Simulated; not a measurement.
**What do other settings change for rapidly quenched Fe28Mg34Si38 (at. %) (92 atoms)?**

Density of this cell: 2.84 g/cm³. The cell holds 92 atoms: 26 Fe, 31 Mg and 35 Si. Its edges and angles: a = 12.311 Å, b = 12.311 Å, c = 12.311 Å, α = 90.0°, β = 90.0°, γ = 90.0°. 92 atoms (26 Fe, 31 Mg, 35 Si) placed at random at 2.94 g/cm³, melted at 2000 K for 10 ps at fixed volume with the MEAM Al-Si-Mg-Cu-Fe potential (Jelinek et al., Phys. Rev. B 85, 245102 (2012)). Quenched from 2000 K to 300 K at 100 K/ps and zero pressure, held 5 ps.

Geometry: as in the input.

Reference run: Kohn-Sham DFT, PBE, PAW (set soft_2), plane waves, cutoff 420 eV, Γ point, fermi-dirac smearing of 0.025 eV, spin polarised, started with 26 parallel moments, ending at 47.0 μB in the cell.

- r.m.s. force component: 0.5467 eV/Å
- pressure: -3.177 GPa
- spacing of highest filled and lowest empty level: 0.0204 eV
- SCF cycles: 54
- time: 3.9 min on 4 threads of Arm Neoverse V2, shared host

Q: Estimate how much each variant changes the results, and its time and memory.
- accuracy high
- functional RPBE
- functional revPBE

Each row is set against the plane-wave reference (Kohn-Sham DFT, PBE, PAW (set soft_2), plane waves; r.m.s. force component 0.547 eV/Å). Energies are set beside the reference only for runs with its functional, potentials and electron count. Times are for 4 threads of Arm Neoverse V2, shared host. The reference's time includes grids, which some other runs skip.

| run | Δ force, r.m.s. (meV/Å) | share of r.m.s. force (%) | Δ energy (meV/atom) | Δ pressure (GPa) | cycles | time | host memory (GiB) | moment (μB) |
| --- | --- | --- | --- | --- | --- | --- | --- | --- |
| reference | - | - | - | - | 54 | 3.9 min | 5.0 | 47.0 |
| accuracy high | 0.009 | 0.0017 | 0 | 0 | 69 | 5.5 min | 5.0 | 47.0 |
| functional RPBE | 73.8 | 13.5 | - | 1.79 | 54 | 4.3 min | 5.0 | 48.0 |
| functional revPBE | 54.1 | 9.90 | - | 1.35 | 57 | 4.5 min | 5.0 | 47.8 |

Among the changes of functional, dispersion, potentials or spin set against this reference, functional RPBE moves the forces most, by 74 meV/Å r.m.s. (13 %). The setting accuracy high changes forces by 0.009 meV/Å r.m.s. The run was spin polarised, started with 26 parallel moments, ending at 47.0 μB in the cell; that starting order needn't be the real material's, and it bears on forces, charges and levels.

[Hosts, paths, dates, database ids (printed as entryN), source tags and the programs' standing remarks are cut or masked in the printed files.]
